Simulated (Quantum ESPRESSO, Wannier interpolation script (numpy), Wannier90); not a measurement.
# Berry curvature and Hall response of NiPt, part 3 of 4

How large a transverse current does the Berry curvature of NiPt drive, and how does it follow the filling?

Quantum ESPRESSO and Wannier90; PBE, plane waves, spinors with spin–orbit coupling; Wannier interpolation.

So far. Step 2 (Self-consistent run): The run ends ferromagnetic, in the typed pattern.

## (9) Interpolation on dense meshes

Level of this step: Wannier interpolation of PBE plane-wave DFT on spinors with spin-orbit coupling, PseudoDojo norm-conserving fully relativistic potentials; rigid bands, intrinsic parts; majority spin along the axis (Wannier interpolation script (numpy)).

The Berry curvature peaks sharply where spin–orbit coupling splits states near the Fermi energy, so the sum is repeated on finer meshes, and a temperature smooths the occupation step.

A script takes Wannier90's subspace and gauge as they are, with no iterations of its own, and reads the exact spin matrices. Pairs of states closer than 0.02 eV are damped in the spin and orbital sums (the key broadening serves the optics alone). Meshes are rounded to multiples of the Wannier mesh, and the results are averaged over the point group, which imposes its zeros and equalities. Vectors are given as (σ_yz, σ_zx, σ_xy). The axis is that of the majority spin, which the programs print as a positive magnetization (up less down electrons); the magnetic moment of electrons points against their spin, so papers that count along it give the other sign.

Contents of berry.in:

```
seed = w
model = wannier90
reduce_mesh = true
fermi_energy = 21.19953
temperature = 300
threads = 4
electrons = 20
moments = -0.000 -0.000 0.740  -0.000 -0.000 0.333
meshes = 35 35 28  75 75 60  115 115 92
outer_window = 11.27 68.41
frozen_window = 11.27 24.2
broadening = 0.2
plane = -0.0 -0.5 -0.5  0 1 0  0 0 1
plane_points = 61
node_window = 0.2
node_mesh = 14
```

Run with:

```bash
> python berry.py berry.in
```

The program printed:

```text
Wannier interpolation of Berry-phase quantities

 bands 74, functions 36, k-points 100 (5 5 4), neighbours 6
 states in the outer window: 66 to 73; frozen: 20 to 24
 subspace: Omega_I = 22.5126 A^2 [...]; least singular value of the projections 1.56e-01; [...]; share on the trial orbitals 0.9829
 total spread 28.1287 A^2
   n      centre (A)                     spread (A^2)
   1    1.3719    1.9277    1.7947     0.7594
   2    1.9354    1.3698    1.7839     0.7593
   3    1.3580    1.3568    1.2459     0.7900
   4    1.3564    1.3577    2.3368     0.7932
   5    0.7754    1.3613    1.7905     0.7636
   6    0.7735    1.3611    1.7862     0.7602
[...]
sums are averaged over 16 operations of the point group (8 with time reversal)
 Fermi level of the model for 20 electrons at 300 K: 21.2020 eV (+2 meV from the typed one)
 model ready after 13 s

 anomalous Hall conductivity at the Fermi level (S/cm)
   mesh            T = 0: yz          zx          xy    |  T: yz          zx          xy       seconds   points summed
   35   35   28          0.0         0.0      1164.4  |         0.0         0.0      1236.2      18.4     34300
   75   75   60          0.0         0.0      1338.8  |         0.0         0.0      1292.8      16.0     28800
  115  115   92          0.0         0.0      1288.6  |         0.0         0.0      1275.7      51.2     93600
 mesh 35 35 28: spin Hall z:xy x:yz y:zx    1610.8    2253.8    2081.5; orbital    1035.5     647.8     892.2; Nernst   0.000   0.000  -1.978
 mesh 75 75 60: spin Hall z:xy x:yz y:zx    1640.4    2265.1    2132.2; orbital    1026.5     582.0     883.9; Nernst   0.000   0.000  -1.891
 mesh 115 115 92: spin Hall z:xy x:yz y:zx    1634.4    2234.0    2126.7; orbital    1027.5     664.2     880.7; Nernst   0.000   0.000  -1.776
 largest part removed by the averaging on the shifted mesh 35 35 28 (noise of model and mesh): ahc 26, shc 62, ohc 71

 at the Fermi level, T = 300 K: states below 20.000, density of states 3.048 /eV a cell
 anomalous Nernst conductivity yz zx xy (A/(m K)):     0.000     0.000    -1.776
 plasma energies xx yy zz (eV):    5.777    5.777    5.179
 spin moment of the model (muB):    0.000    0.000    1.003
 orbital moment about the atoms (muB):   0.0000   0.0000   0.1178
 spin Hall conductivity ((hbar/e) S/cm); rows current, columns field
   x         0.0        0.0        0.0
             0.0        0.0     2234.0
             0.0    -2126.7        0.0
   y         0.0        0.0    -2234.0
             0.0        0.0        0.0
          2126.7        0.0        0.0
   z         0.0     1634.4        0.0
         -1634.4        0.0        0.0
             0.0        0.0        0.0
 orbital (atom-centred) Hall conductivity ((hbar/e) S/cm); rows current, columns field
   x         0.0        0.0        0.0
             0.0        0.0      664.2
             0.0     -880.7        0.0
   y         0.0        0.0     -664.2
             0.0        0.0        0.0
           880.7        0.0        0.0
   z         0.0     1027.5        0.0
         -1027.5        0.0        0.0
             0.0        0.0        0.0
[...]
curvature map on 61 x 61 points: largest |Omega| x y z (A^2)       46.4     1101.7      629.4

 touching points of neighbouring bands within 0.2 eV: 34 found (12 s; the search isn't exhaustive)
    k (fractional)              lower band  E-EF (eV)  Chern number
   0.0189   0.2106   0.4325       21      -0.140 line or unresolved
   0.2088   0.0196   0.4319       21      -0.145 line or unresolved
   0.0294   0.4968  -0.4997       20       0.108 line or unresolved
  -0.4963   0.0275   0.4999       20       0.091 line or unresolved
  -0.4837  -0.0002   0.4268       18      -0.169       -1
  -0.0005  -0.4837   0.4277       18      -0.167       -1
  -0.4996  -0.4997   0.1081       16      -0.048       +1
  -0.3288   0.0319   0.0008       21      -0.107 line or unresolved
   0.0147  -0.3264  -0.0014       21      -0.118 line or unresolved
  -0.3028  -0.3734  -0.0001       19      -0.167 line or unresolved
  -0.3281  -0.0272   0.0003       21      -0.111 line or unresolved
   0.0000   0.2475  -0.5000       23       0.160 line or unresolved
   0.2480   0.0001   0.4999       23       0.161 line or unresolved
   0.3665   0.3845   0.0001       20       0.136 line or unresolved
   0.4998  -0.0003  -0.2670       20       0.064       +1
   0.0003   0.4998  -0.2667       20       0.063       +1
  -0.0006  -0.4839  -0.4267       18      -0.168       +1
  -0.4834   0.0006  -0.4267       18      -0.169       +1
  -0.2476   0.0010  -0.4999       23       0.160 line or unresolved
   0.4999  -0.0002   0.2669       20       0.064       -1
   0.0002   0.4999   0.2667       20       0.063       -1
   0.0190   0.3269   0.0008       21      -0.116 line or unresolved
  -0.2069   0.0206   0.4313       21      -0.150 line or unresolved
   0.0202  -0.2082   0.4317       21      -0.146 line or unresolved
   0.0160   0.3266   0.0009       21      -0.118 line or unresolved
   0.0000   0.0000  -0.2637       22       0.099       -1
  -0.0007  -0.4997  -0.4653       19      -0.078       +1
  -0.4998   0.0010  -0.4649       19      -0.077       +1
   0.0001   0.0003  -0.2599       21       0.107       +2
   0.0191  -0.2095  -0.4320       21      -0.144 line or unresolved
  -0.2098   0.0195  -0.4322       21      -0.142 line or unresolved
   0.0000   0.0004  -0.2625       23       0.112 line or unresolved
  -0.0025   0.0000  -0.2620       23       0.124 line or unresolved
  -0.3634  -0.3934   0.0000       20       0.166 line or unresolved

 done after 114 s
```

Wall time 1.9 min (4 threads of Intel Xeon 6975P-C (Granite Rapids), shared host); peak memory 0.46 GiB.

The model follows the run's bands within 1.5 eV of the Fermi energy to 18 meV r.m.s. and 164 meV at worst, inside the 50 and 400 meV that were set as limits.

On the meshes from coarse to fine the Hall conductivity along the spin axis at 300 K reads 1236, 1293 and 1276 S/cm. The last step changes it by about 1 %, so at the Fermi energy the sum has settled for this model.

On the meshes from coarse to fine the spin Hall component z:xy at 300 K reads 1611, 1640 and 1634 (hbar/e) S/cm. The last step changes it by under 1 %, so at the Fermi energy the sum has settled for this model.

T = 300 K, mesh [115, 115, 92]. Anomalous Hall conductivity, xy against shift of the Fermi energy, zero at the neutral filling:

| shift of the Fermi energy (eV) | anomalous Hall conductivity, xy (S/cm) |
| --- | --- |
| -1.50 | 281 |
| -1.40 | -343 |
| -1.30 | -334 |
| -1.20 | -60.7 |
| -1.10 | -62.1 |
| -1.00 | -749 |
| -0.90 | -1467 |
| -0.80 | -2462 |
| -0.65 | -3197 |
| -0.55 | -2274 |
| -0.45 | -1877 |
| -0.35 | -1527 |
| -0.25 | -577 |
| -0.15 | 408 |
| -0.05 | 1110 |
| 0.00 | 1276 |
| 0.05 | 1364 |
| 0.15 | 1653 |
| 0.25 | 1774 |
| 0.35 | 1524 |
| 0.45 | 1136 |
| 0.55 | 841 |
| 0.65 | 491 |
| 0.80 | 279 |
| 0.90 | 217 |
| 1.00 | 175 |
| 1.10 | 158 |
| 1.20 | 148 |
| 1.30 | 140 |
| 1.40 | 140 |
| 1.50 | 148 |

T = 300 K, mesh [115, 115, 92]. Spin Hall conductivity, z:xy against shift of the Fermi energy, zero at the neutral filling:

shift of the Fermi energy (eV), spin Hall conductivity, z:xy ((hbar/e) S/cm) and a bar from the least value:
```
    -1.50       -302 
    -1.40        -96 ###
    -1.30        -90 ###
    -1.20        -58 ####
    -1.10       -229 #
    -1.00       -136 ##
    -0.90        474 ############
    -0.80        967 ###################
    -0.65       1345 #########################
    -0.55       1441 ##########################
    -0.45       1592 ############################
    -0.35       1707 ##############################
    -0.25       1591 ############################
    -0.15       1385 #########################
    -0.05       1534 ###########################
     0.00       1634 #############################
     0.05       1656 #############################
     0.15       1547 ############################
     0.25       1453 ##########################
     0.35       1200 ######################
     0.45       1005 ####################
     0.55        871 ##################
     0.65        762 ################
     0.80        598 #############
     0.90        519 ############
     1.00        471 ############
     1.10        443 ###########
     1.20        409 ###########
     1.30        362 ##########
     1.40        310 #########
     1.50        251 ########
```

Sign(Ω) log10(1 + |Ω|/Å²), Ω along z of the filled states over k along [0.0, 1.0, 0.0] and k along [0.0, 0.0, 1.0].

Ten even steps from '_' (-1.96) to '@' (1.87), each cell a mean:
```
--==++++++****%%----==++++++++++++++++==----%%****++++++==--
@@++++**########**==::--==++++++++==--::==**########**++++@@
%%**--**************==::::==++++==::::==**************--**%%
****..++**++++++++**++==--::====::--==++**++++++++**++..****
##--::==++++++++++++++++----____----++++++++++++++++==::--##
%%%%====++++++++++++++==--..____..--==++++++++++++++====%%%%
##**++++==++++++++++====--........--====++++++++++==++++**##
**++--::::++++++++====--::..::::..::--======++++++..::--++**
++++==--::==++++======--::==----==::----======++==::--==++++
++++======++++==========--**++++**--============++======++++
++++======++======------++********++------======++======++++
++++======++======------++********++------======++======++++
++++======++++==========--**++++**--==========++++======++++
++++==--::==++++====----::==----==::----====++++==::--==++++
**++--::..++++++++====--::..::::..::--====++++++++::::--++**
##**++++==++++++++++====--........--====++++++++++==++++**##
%%%%====++++++++++++++==--..____..--==++++++++++++++====%%%%
##--::==++++++++++++++++----____----++++++++++++++++==::--##
****..++**++++++++**++==--::====::--==++**++++++++**++..****
%%**--**************==::::==++++==::::==**************--**%%
@@==++**########**==::--==++++++++==--::==**########**++++@@
--==++++++****%%----==++++++++++++++++==----%%****++++++==--
```
Columns: k along [0.0, 1.0, 0.0] from -0.5 to 0.5; rows upwards: k along [0.0, 0.0, 1.0] from -0.5 to 0.5.

Touching points found near the Fermi energy:

| k1 | k2 | k3 | lower band of the model | E - EF (eV) | Chern number (0: line or unresolved) |
| --- | --- | --- | --- | --- | --- |
| 0.0189 | 0.2106 | 0.4325 | 21 | -0.14 | 0 |
| 0.2088 | 0.0196 | 0.4319 | 21 | -0.145 | 0 |
| 0.0294 | 0.4968 | -0.4997 | 20 | 0.108 | 0 |
| -0.4963 | 0.0275 | 0.4999 | 20 | 0.091 | 0 |
| -0.4837 | -2.00e-4 | 0.4268 | 18 | -0.169 | -1 |
| -5.00e-4 | -0.4837 | 0.4277 | 18 | -0.167 | -1 |
| -0.4996 | -0.4997 | 0.1081 | 16 | -0.048 | 1 |
| -0.3288 | 0.0319 | 8.00e-4 | 21 | -0.107 | 0 |
| 0.0147 | -0.3264 | -0.0014 | 21 | -0.118 | 0 |
| -0.3028 | -0.3734 | -1.00e-4 | 19 | -0.167 | 0 |
| -0.3281 | -0.0272 | 3.00e-4 | 21 | -0.111 | 0 |
| 0 | 0.2475 | -0.5 | 23 | 0.16 | 0 |
| 0.248 | 1.00e-4 | 0.4999 | 23 | 0.161 | 0 |
| 0.3665 | 0.3845 | 1.00e-4 | 20 | 0.136 | 0 |
| 0.4998 | -3.00e-4 | -0.267 | 20 | 0.064 | 1 |
| 3.00e-4 | 0.4998 | -0.2667 | 20 | 0.063 | 1 |
| -6.00e-4 | -0.4839 | -0.4267 | 18 | -0.168 | 1 |
| -0.4834 | 6.00e-4 | -0.4267 | 18 | -0.169 | 1 |
| -0.2476 | 0.001 | -0.4999 | 23 | 0.16 | 0 |
| 0.4999 | -2.00e-4 | 0.2669 | 20 | 0.064 | -1 |
| 2.00e-4 | 0.4999 | 0.2667 | 20 | 0.063 | -1 |
| 0.019 | 0.3269 | 8.00e-4 | 21 | -0.116 | 0 |
| -0.2069 | 0.0206 | 0.4313 | 21 | -0.15 | 0 |
| 0.0202 | -0.2082 | 0.4317 | 21 | -0.146 | 0 |
| 0.016 | 0.3266 | 9.00e-4 | 21 | -0.118 | 0 |
| 0 | 0 | -0.2637 | 22 | 0.099 | -1 |
| -7.00e-4 | -0.4997 | -0.4653 | 19 | -0.078 | 1 |
| -0.4998 | 0.001 | -0.4649 | 19 | -0.077 | 1 |
| 1.00e-4 | 3.00e-4 | -0.2599 | 21 | 0.107 | 2 |
| 0.0191 | -0.2095 | -0.432 | 21 | -0.144 | 0 |
| -0.2098 | 0.0195 | -0.4322 | 21 | -0.142 | 0 |
| 0 | 4.00e-4 | -0.2625 | 23 | 0.112 | 0 |
| -0.0025 | 0 | -0.262 | 23 | 0.124 | 0 |
| -0.3634 | -0.3934 | 0 | 20 | 0.166 | 0 |

Lorentzian half width 0.2 eV; sound only where both levels lie in the frozen window. Table of interband conductivity by photon energy:

| photon energy (eV) | Re xx = Re yy (S/cm) | Re zz (S/cm) | Re xy (S/cm) | Im xy (S/cm) |
| --- | --- | --- | --- | --- |
| 0.0000 | 8189 | 8916 | 862 | 0 |
| 0.2500 | 9089 | 9403 | 541 | 665 |
| 0.5000 | 7909 | 7716 | -45 | 705 |
| 0.7500 | 7236 | 7063 | -395 | 489 |
| 1.0000 | 7021 | 6964 | -493 | 185 |
| 1.2500 | 6790 | 6482 | -395 | -25 |
| 1.5000 | 6588 | 5886 | -310 | -82 |
| 1.7500 | 6270 | 5449 | -252 | -122 |
| 2.0000 | 5697 | 5027 | -198 | -129 |
| 2.2500 | 5430 | 4571 | -193 | -109 |
| 2.5000 | 5121 | 4405 | -215 | -158 |
| 2.7500 | 4914 | 4421 | -172 | -230 |
| 3.0000 | 4756 | 4423 | -87 | -259 |
| 3.2500 | 4485 | 4330 | -4 | -223 |
| 3.5000 | 4206 | 4244 | 8 | -167 |
| 3.7500 | 4000 | 4143 | 0 | -152 |
| 4.0000 | 3831 | 3974 | 7 | -151 |
| 4.2500 | 3621 | 3739 | 21 | -147 |
| 4.5000 | 3501 | 3554 | 32 | -141 |
| 4.7500 | 3451 | 3458 | 45 | -135 |
| 5.0000 | 3409 | 3391 | 60 | -129 |
| 5.2500 | 3331 | 3321 | 77 | -117 |
| 5.5000 | 3209 | 3226 | 93 | -99 |
| 5.7500 | 3181 | 3146 | 98 | -76 |
| 6.0000 | 3330 | 3101 | 100 | -65 |

(Part 3 of 4 ends here.)

[Logs and program files are shortened in this print: banners, set-up blocks, solver, clock and traceback lines can be left out without a mark of their own.]

[Logs are printed without paths, hosts, clocks, repeated set-up lines and the standing remarks that a program may print on its own settings, such as how far it seeks lower states.]

[Hosts, paths, dates, database ids (printed as entryN), source tags and the programs' standing remarks are cut or masked in the printed files.]

[Where a cell is said to come from a database of computed structures, the database is the Materials Project.]

[Lattice constants of own cells that a recipe calls measured were typed without a cited source.]

[This study's Quantum ESPRESSO runs used version 7.5.]
